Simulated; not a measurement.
# Meshes and cutoff for the phonons of Li2O (Fm-3m)

Aim: how dense must the meshes and how high the cutoff be for the phonons of Li2O (Fm-3m)?

Calculated with an electronic-structure code; DFT PBE, scalar-relativistic, plane waves, PAW.

**1. Starting point**

It takes space group Fm-3m (No. 225, cubic). Conventional cell: a = 4.626 Å, b = 4.626 Å, c = 4.626 Å, α = 90.00°, β = 90.00°, γ = 90.00°. Nearest to Li lie 4 O at 2.00 Å. O has 8 Li at 2.00 Å nearest. Farther neighbours and most contacts between anions are not listed.

**2. Tight relaxation**

Phonons need a cell at rest on their own settings, so the relaxation is repeated with tight tolerances on forces and stress on the k mesh and occupations of the first response run.

input.yaml reads:

```yaml
crystal:
  lattice:
    - [0.0, 2.3130253884, 2.3130253884]
    - [2.3130253884, 0.0, 2.3130253884]
    - [2.3130253884, 2.3130253884, 0.0]
  atoms:
    - { symbol: Li, position: [0.25, 0.25, 0.25] }
    - { symbol: Li, position: [0.75, 0.75, 0.75] }
    - { symbol: O, position: [0.0, 0.0, 0.0] }
kpoints:
  mp_grid: { grid: [8, 8, 8] }
hamiltonian:
  xc: pbe
scf:
  occupations: { method: fixed }
output:
  forces: true
  stress: true
  eigenvalues: true
relax:
  adjacent_minimum: "off"
  f_tol: 0.001
  max_steps: 60
  cell: { stress_tol: 0.01 }
```

Run with:

```console
$ dft run input.yaml --threads 4 --pin off --max-ram 7168MiB --backend cpu --events-out ev --progress --plain --runs-dir out
```

Numbers of over 12 decimals in the logs are rounded to 6 here.

What it wrote:

```text
Engine: dft, aarch64-unknown-linux-gnu
Pseudopotentials: kind: paw
Pseudopotential: Li, paw, valence charge 3, recommended cutoff 420 eV (normal), Li.paw
Pseudopotential: O, paw, valence charge 6, recommended cutoff 420 eV (normal), O.paw
Functional definition: PBE
  parameter kappa = 0.804
  parameter beta = 0.066725
  exchange = pbe_x(kappa = kappa, mu = beta*pi^2/3)
[...]
F+E_penalty+E_count = -979.86274769 eV   max|allowed force component| = 4.318e-17 eV/Å   (the final SCF, on the basis selected at the relaxed cell)
  cell:  # Å, volume = 24.7498 Å³
    - [0.0, 2.3130253884, 2.3130253884]
    - [2.3130253884, 0.0, 2.3130253884]
    - [2.3130253884, 2.3130253884, 0.0]
  atoms:
    - { symbol: Li, position: [0.25, 0.25, 0.25] }
    - { symbol: Li, position: [0.75, 0.75, 0.75] }
    - { symbol: O, position: [0.0, 0.0, 0.0] }
[key lines of the parts left out:]
SCF converged after 6 iterations
Free energy (F): -979.862748 eV
Fermi energy:    2.901392 eV
P = ⅓ Tr σ = 0.0038 GPa (0.038 kbar)
```

The job ended after 0.51 s (4 threads of Arm Neoverse V2, shared host; peak memory 0.26 GiB; 1.4 s of CPU time).

Little changed from the start: no atom moved by 0.005 Å and no cell edge by 0.1 %.

This step gave:

```
pressure           : 0.003770 GPa
gap on the k-mesh  : 4.984 eV
volume per atom    : 8.250 Å³
direct gap on mesh : 5.235 eV
```

The forces vanish by symmetry and the pressure is 0.004 GPa, within the tolerances set. The cell now holds 8.25 Å³/atom.

**3. Phonons on a q mesh**

Stability and thermal properties need the whole zone. Linear response on a 4×4×4 q mesh gives force constants as far as a supercell of that size would, and the tensors from the zone-centre run are typed in so that the long-range dipole term is interpolated apart.

input.yaml, the sections that differ from step 2:

```yaml
output:
  eigenvalues: true
phonons:
  method: dfpt
  qmesh: [4, 4, 4]
  temperatures: { t_max: 1000, t_step: 50 }
  qpath:
    path:
      - [[0.0, 0.0, 0.0], [0.5, 0.0, 0.5], [0.625, 0.25, 0.625]]
      - [[0.375, 0.375, 0.75], [0.0, 0.0, 0.0], [0.5, 0.5, 0.5], [0.5, 0.25, 0.75], [0.5, 0.0, 0.5]]
    npoints: 10
  non_analytic_term:
    high_frequency_dielectric_tensor: [[2.916, 0.0, 0.0], [0.0, 2.916, 0.0], [0.0, 0.0, 2.916]]
    born_effective_charges:
      - { species: Li, tensor: [[0.9052, 0.0, 0.0], [0.0, 0.9052, 0.0], [0.0, 0.0, 0.9052]] }
      - { species: Li, tensor: [[0.9052, 0.0, 0.0], [0.0, 0.9052, 0.0], [0.0, 0.0, 0.9052]] }
      - { species: O, tensor: [[-1.8105, 0.0, 0.0], [0.0, -1.8105, 0.0], [0.0, 0.0, -1.8105]] }
    source: "zone-centre run at this cell"
# crystal, kpoints, hamiltonian, scf: as in step 2
# relax: removed
```

What it wrote:

```text
Warning: phonons: the dynamical matrix that this run interpolates holds no multipole term above the dipole-dipole one, and a site of this crystal is no centre of inversion, so its interpolated transverse optical and acoustic branches and sound speeds can stay off near Gamma, and the density of states and the thermodynamics with them. What a run solves at a wave vector of phonons.qpoints, Gamma apart, where the deck admits one, is free of this, and under fd what a larger phonons.supercell samples
[...]
Crystal: 3 atoms, lattice volume = 24.750 Å³
Basis set: ecut = 420 eV, 531 PW (Γ), exchange–correlation on 48×48×48 points (8 copies of the dense FFT grid, shifted against one another)
Bands: 10, of which v1, the nominal top of the filled ones, is band 6 counted from 1 (5 counted from 0)
Symmetry: 48 space group operations
k-points: 29 of 512
[...]
SCF iter   1: F=—  HF=-979.862842 eV  |F-HF|=—  |Δ(HF+E_count)|=         —  Δρ=4.86e-4  dr2=9.11e-6  ethr=1.77e-3  ⟨swp⟩=4.0  Hψ=1512  notcnv=0  defer=35
[...]
SCF iter  10: F=-979.862748 eV  HF=-979.862748 eV  |F-HF|=1.14e-13  |Δ(HF+E_count)|=  7.28e-12  Δρ=5.40e-9  dr2=4.72e-15  ethr=1.00e-12  ⟨swp⟩=4.1  Hψ=873  notcnv=0
SCF 1 converged in 10 iterations: F = -979.862748 eV  dr2 = 4.72e-15
[...]
NSCF: frozen V_eff on 29 k-points
[...]
DFPT response loops at q = (0, 0, 0) (fractional): preconditioner auto → none (the input reference at scf.mixing.eps_inf says where Resta's filter doesn't serve); β = 0.50; Broyden in place of MSR1
[...]
SCF converged after 10 iterations
Free energy (F): -979.862748 eV
[...]
Internal energy: -979.862748 eV  (E = F + TS)
E sigma→0 (E₀):  -979.862748 eV
Fermi energy:    2.901393 eV
[...]
--- Band table (eV; the first three rows and the last of 29) ---
[...]
--- Phonons (Γ-DFPT): 2 representative perturbations + reference (Σ response iterations 7) ---
  ASR residual: 7.396e-5 → 0.000e0 eV/Å²; symmetrization residual: 8.770e-7 eV/Å²
  ASR residual per site (eV/Å²): 7.26e-5 7.26e-5 7.40e-5
  Γ frequencies (cm⁻¹): 0.00 0.00 0.00 422.20 422.20 422.20 519.42 519.42 519.42
--- Phonons (arbitrary-q DFPT): 8 irreducible q on the 4×4×4 mesh ---
  q = [0.0000, 0.0000, 0.0000] (star 1, of the zone-centre solve; hermiticity 3.60e-7, symmetrization 2.08e-13): -0.00 -0.00 0.00 422.20 422.20 422.20 519.42 519.42 519.42
  q = [0.0000, 0.0000, 0.2500] (star 8, 2 solved perturbations on 288 of 512 k-point pairs; hermiticity 1.35e-7, symmetrization 3.91e-14): 183.95 183.95 257.79 424.68 424.68 497.20 497.20 519.70 652.04
[...]
q = [0.0000, 0.2500, 0.2500] (star 6, 4 solved perturbations in 528 linear systems a pass and spin channel, the states on 164 of 512 k-point pairs; hermiticity 1.27e-7, symmetrization 9.02e-15): 173.06 173.06 326.86 396.90 396.90 398.54 547.27 547.27 699.66
[...]
sum rule: each row above includes the acoustic sum rule's correction from the zone centre's row sums; it moved no ω² by more than (1.69 cm⁻¹)²
  mesh force constants: q→R imaginary residual 4.27e-18; ASR residual 7.396e-5 → 0.000e0 eV/Å²; symmetrization residual 1.066e-14 eV/Å²
  interpolated dispersion: 63 rows × 9 modes
  density of states and harmonic sums: on the 24×24×24 q-mesh, interpolated from the force constants of a 4×4×4 supercell (with the dipole–dipole term of supplied tensors)
  largest difference from the sums on the solved wave vectors: F 8.81e-3 eV, S 1.29e-5 and C_V 3.96e-6 eV/K
  zero-point energy: 0.233998 eV/cell   skipped modes (ω ≤ 0): 3   left out of the sums: 2.41e-5 of the cell's modes: C_V's classical limit lies that fraction below 3 k_B per atom; for a crystal, a wire or a layer, F and S can be off by more, and a phonons.interpolated_qmesh denser along its periods is the remedy for the sampling
```

Wall time 22 s (4 threads); peak memory 0.61 GiB; 83 s of CPU time.

In the SCF lines HF is the Harris–Foulkes energy and dr2 the Hartree energy of the density residual, in eV; the loop may stop once dr2 is under the threshold and the program's other checks hold. Hψ counts applications of the Hamiltonian.

This step gave:

* sum-rule residual before enforcement: 7.40e-5 eV/Å²
* lowest frequency on the path: 0 cm⁻¹
* point group: m-3m
* highest frequency on the path or at a solved wavevector: 714.4 cm⁻¹
* mean frequency: 419.4 cm⁻¹
* Debye temperature (second moment): 819 K
* logarithmic mean frequency: 394.7 cm⁻¹
* highest optical mode at the zone centre (no LO-TO term): 519.4 cm⁻¹
* lowest optical zone-centre mode: 422.2 cm⁻¹
* lowest mode on the q mesh (acoustic modes at Γ apart): 173.1 cm⁻¹
* zero-point energy per atom: 78 meV
* heat capacity at 300 K: 17.84 J/(mol atoms K)
* vibrational entropy at 300 K: 13.08 J/(mol atoms K)

Frequencies (cm⁻¹) solved at each irreducible wavevector; negative means imaginary. Frequencies by wavevector, by row:

```
q in reciprocal lattice units  star  mode 1  mode 2  mode 3  mode 4  mode 5  mode 6  mode 7  mode 8  mode 9
                        0 0 0     1       0       0       0   422.2   422.2   422.2   519.4   519.4   519.4
                     0 0 0.25     8   183.9   183.9   257.8   424.7   424.7   497.2   497.2   519.7     652
                     0 0 -0.5     4     275     275   394.2   440.1   440.1   452.9   452.9   554.7   557.3
                  0 0.25 0.25     6   173.1   173.1   326.9   396.9   396.9   398.5   547.3   547.3   699.7
                  0 0.25 -0.5    24   275.2   292.7   313.3   369.4   375.3   442.8   536.5   563.6   659.1
                 0 0.25 -0.25    12     220   284.6   369.1   397.1   407.3   442.8   477.7   579.8   628.1
                  0 -0.5 -0.5     3   215.1   260.5   260.5   356.5   356.5   460.1   573.5   573.5   714.4
              0.25 -0.5 -0.25     6   233.1   244.4   362.4   409.5   409.5     451     451   625.2     648
```

Interpolated from a 4×4×4 q mesh, with the LO-TO term (at Γ the limit along the path; where Γ stands inside the path, tables give the limit on arrival). Phonon branches along the path, in cm⁻¹:

```
    point  branch 1  branch 2  branch 3  branch 4  branch 5  branch 6  branch 7  branch 8  branch 9
        Γ         0         0         0       422       422       519       519       519       692
  halfway       173       173       327       397       397       398       547       547       700
        X       215       260       260       356       356       460       574       574       714
  halfway       219       274       280       352       370       454       566       573       702
        U       227       311       326       339       396       440       544       574       671
jump to K       227       311       326       339       396       440       544       574       671
  halfway       184       235       306       399       451       452       479       557       649
        Γ         0         0         0       422       422       519       519       519       692
  halfway       184       184       258       425       425       497       497       520       652
        L       275       275       394       440       440       453       453       555       557
  halfway       288       296       332       371       419       455       480       590       619
        W       233       244       362       410       410       451       451       625       648
  halfway       222       254       325       359       374       449       540       590       691
        X       215       260       260       356       356       460       574       574       714
```

The phonon branches as a text plot (rows in cm⁻¹):

```
    700 |****************            *****                    ***
    670 |                **      ****     **                **
    640 |                  ******           **         *****
    610 |                                     **     ***** ***
    580 |         **************                *  ****       ***
    551 |    *****      ***     **              ****          *
    521 |****              *      **************            **
    491 |  *                *** ****       ****     ***
    461 |   *       *****      ***             *************  ***
    432 |**  **   **     ******* ***********************   ***
    402 |  *******       ************           ****    *****
    372 |       ***** ***  ****                *   ***** *******
    342 |       *    *******   *              *      ****    * **
    313 |      * *       ****   *            *      **        *
    283 |    **        **    **                 ********       *
    253 |         *****        * *          * **        *********
    223 |   *    *  *********** *          * *           ********
    193 |       *              *****        *
    164 |      *                 ***      **
    134 |  * **                     *
    104 |   *                     ***    **
     74 | **                        **   *
     45 | *                          *  *
     15 |*                            **
         Γ           X  U|K            Γ         L        W     X
```

Symmetry leaves 8 wavevectors to solve. The lowest mode among them, the acoustic zeros apart, lies at q = (0, 0.25, 0.25) and is real, 173 cm⁻¹.

**4. Another q mesh, q mesh 2×2×2**

The q mesh is changed to 2×2×2, to see how far the force constants must reach.

Edit input.yaml of step 3 so:

```diff
@@ -19,3 +19,3 @@
   method: dfpt
-  qmesh: [4, 4, 4]
+  qmesh: [2, 2, 2]
   temperatures: { t_max: 1000, t_step: 50 }
```

What it wrote:

```text
[...]
Crystal: 3 atoms, lattice volume = 24.750 Å³
Basis set: ecut = 420 eV, 531 PW (Γ), exchange–correlation on 48×48×48 points (8 copies of the dense FFT grid, shifted against one another)
Bands: 10, of which v1, the nominal top of the filled ones, is band 6 counted from 1 (5 counted from 0)
Symmetry: 48 space group operations
k-points: 29 of 512
[...]
SCF iter   1: F=—  HF=-979.862842 eV  |F-HF|=—  |Δ(HF+E_count)|=         —  Δρ=4.86e-4  dr2=9.11e-6  ethr=1.77e-3  ⟨swp⟩=4.0  Hψ=1512  notcnv=0  defer=35
[...]
SCF iter  10: F=-979.862748 eV  HF=-979.862748 eV  |F-HF|=1.14e-13  |Δ(HF+E_count)|=  7.28e-12  Δρ=5.40e-9  dr2=4.72e-15  ethr=1.00e-12  ⟨swp⟩=4.1  Hψ=873  notcnv=0
SCF 1 converged in 10 iterations: F = -979.862748 eV  dr2 = 4.72e-15
[...]
SCF converged after 10 iterations
Free energy (F): -979.862748 eV
[...]
Internal energy: -979.862748 eV  (E = F + TS)
E sigma→0 (E₀):  -979.862748 eV
Fermi energy:    2.901393 eV
[...]
--- Band table (eV; the first three rows and the last of 29) ---
[...]
ASR residual: 7.396e-5 → 0.000e0 eV/Å²; symmetrization residual: 8.770e-7 eV/Å²
  ASR residual per site (eV/Å²): 7.26e-5 7.26e-5 7.40e-5
  Γ frequencies (cm⁻¹): 0.00 0.00 0.00 422.20 422.20 422.20 519.42 519.42 519.42
--- Phonons (arbitrary-q DFPT): 3 irreducible q on the 2×2×2 mesh ---
[...]
interpolated dispersion: 63 rows × 9 modes
[...]
```

Elapsed: 4.1 s, on 4 threads; peak memory 0.44 GiB; 14 s of CPU time.

Numbers from this step:

| Property | Result |
| --- | --- |
| mean frequency | 419.1 cm⁻¹ |
| logarithmic mean frequency | 394.9 cm⁻¹ |
| lowest mode on the q mesh (acoustic modes at Γ apart) | 215.1 cm⁻¹ |
| zero-point energy per atom | 77.94 meV |
| heat capacity at 300 K | 17.86 J/(mol atoms K) |
| vibrational entropy at 300 K | 13.06 J/(mol atoms K) |

Frequencies (cm⁻¹) solved at each irreducible wavevector; negative means imaginary. Frequencies by wavevector, by row:

```
q in reciprocal lattice units  star  mode 1  mode 2  mode 3  mode 4  mode 5  mode 6  mode 7  mode 8  mode 9
                        0 0 0     1       0       0       0   422.2   422.2   422.2   519.4   519.4   519.4
                     0 0 -0.5     4     275     275   394.2   440.1   440.1   452.9   452.9   554.7   557.3
                  0 -0.5 -0.5     3   215.1   260.5   260.5   356.5   356.5   460.1   573.5   573.5   714.4
```

Interpolated from a 2×2×2 q mesh, rough between the solved points, with the LO-TO term (at Γ the limit along the path; where Γ stands inside the path, tables give the limit on arrival). The phonon branches at the labelled points (cm⁻¹):

```
    point  branch 1  branch 2  branch 3  branch 4  branch 5  branch 6  branch 7  branch 8  branch 9
        Γ         0         0         0       422       422       519       519       519       692
  halfway       182       182       340       384       384       397       547       547       694
        X       215       260       260       356       356       460       574       574       714
  halfway       216       273       284       353       367       451       566       574       704
        U       221       307       336       342       388       427       547       578       676
jump to K       221       307       336       342       388       427       547       578       676
  halfway       188       240       320       382       450       455       479       558       644
        Γ         0         0         0       422       422       519       519       519       692
  halfway       190       190       268       423       423       496       496       518       649
        L       275       275       394       440       440       453       453       555       557
  halfway       281       304       322       369       416       462       473       600       616
        W       212       258       360       402       402       450       450       636       652
  halfway       214       259       327       358       369       443       540       594       694
        X       215       260       260       356       356       460       574       574       714
```

The phonon branches as a text plot (rows in cm⁻¹):

```
    700 |****************            ****                    ****
    670 |                **      ****    ***               **
    640 |                  **  **           **         *****
    610 |                    **               *      ****   **
    580 |         **************               **  ***        ***
    551 |    *****      ***     **              ****          *
    521 |****              **     **************            **
    491 |  *                 ** ****       ****     **
    461 |   *       ****       ***             *************  ***
    432 |**  **  ***    ***  *** *********************     ***
    402 |  *****          *****  ****           ***** ******
    372 |      ****** **** ******              *   * **** ******
    342 |      **    *******                  *     ** ***   * **
    313 |        *      *** *   *            *       **       *
    283 |    **        **    *** *          *   *********      *
    253 |         *****         *             **       **********
    223 |   *   **  ************  **       * *           ********
    193 |      *                **          *
    164 |  * **                  ***      **
    134 |                         ***     *
    104 |   *                       *    *
     74 | **                        **   *
     45 | *                          *  *
     15 |*                            **
         Γ           X  U|K            Γ         L        W     X
```

The mean frequency is 419.1 cm⁻¹, -0.3 cm⁻¹ against the base run.

On this path the spectrum ends at 714 cm⁻¹ (at X). No branch goes imaginary on this path.

[end of part 1 of 3]

[Logs are printed without paths, hosts, clocks, repeated set-up lines and the standing remarks that a program may print on its own settings, such as how far it seeks lower states.]

[Hosts, paths, dates, database ids (printed as entryN), source tags and the programs' standing remarks are cut or masked in the printed files.]
